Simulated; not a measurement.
## EuO: pressure against volume, fitted and tested on a withheld row

System: EuO, 1 Eu and 1 O in the cell, space group Fm-3m. From the study “EuO (Fm-3m): phonons against volume”.

Method: DFT PBEsol+U, scalar-relativistic, plane waves, PAW. Settings shared by all rows: cutoff 420 eV, 16×16×16 k-mesh, Gaussian occupations, smearing width 0.15 eV, collinear spin, search for lower states off, U eff Eu: 6.0 eV, PAW set soft 2, Hubbard terms Eu f U_eff 6 eV, starting moments -7.41 0 μB. The run is spin-polarised, with a total moment of -7.00 μB a cell (absolute 7.21). The program's warnings: filled band counts differ across k points. Too few volumes were finished for a free-energy fit, so no expansion is given. The gap is near zero in part of this series and the runs use smearing, so partly filled states at the band edge can make or hide a soft mode on these k-meshes; denser meshes were not tried.

Each row is one run; the cell is scaled evenly and the fractional positions agree within 0.0002.

The table, with one value held back (times on 8 threads of Arm Neoverse V1, shared host):

```tsv
volume (Å³/atom)	pressure (GPa)	time
15.952	3.100	2.9 s
16.198	1.489	3.1 s
16.692	-1.378	3.1 s
16.938	?	3.2 s
17.267	-4.210	3.1 s
```

**Question.** What pressure should the row at volume = 16.938 Å³/atom hold? Fit a suitable law to the other rows.

**Law.** The bulk modulus is B = −dP/d ln V, and it changes with volume, so the pressure is fitted as a parabola in u = ln(V/16.692). In symbols, P = c0 + c1 u + c2 u², with pressure in GPa.

**Fit.** Least squares on 4 rows gives c0 = -1.3824, c1 = -90.0024 and c2 = 193.327.

```tsv
volume (Å³/atom)	u	computed	fit	computed − fit
15.952	-0.045345	3.100	3.0963	0.0037
16.198	-0.030042	1.489	1.4959	-0.0069
16.692	0	-1.378	-1.3824	0.0044
17.267	0.033868	-4.210	-4.2088	-0.0012
```

At V = 16.692, where u = 0, the slope gives B = −dP/d ln V = 90 GPa. The fit crosses zero pressure at u = -0.0149, V = 16.45 Å³/atom.

**Prediction.** At volume = 16.938 Å³/atom, u = 0.01463, so the law predicts -2.6578 GPa. The computed value is -2.653 GPa, 0.0048 above the prediction (0.2 % of it). The row lies between fitted rows, so this is an interpolation.

[Logs are printed without paths, hosts, clocks, repeated set-up lines and the standing remarks that a program may print on its own settings, such as how far it seeks lower states.]

[Hosts, paths, dates, database ids (printed as entryN), source tags and the programs' standing remarks are cut or masked in the printed files.]

[A step with changed settings may run another functional than the one named; its input shows which.]
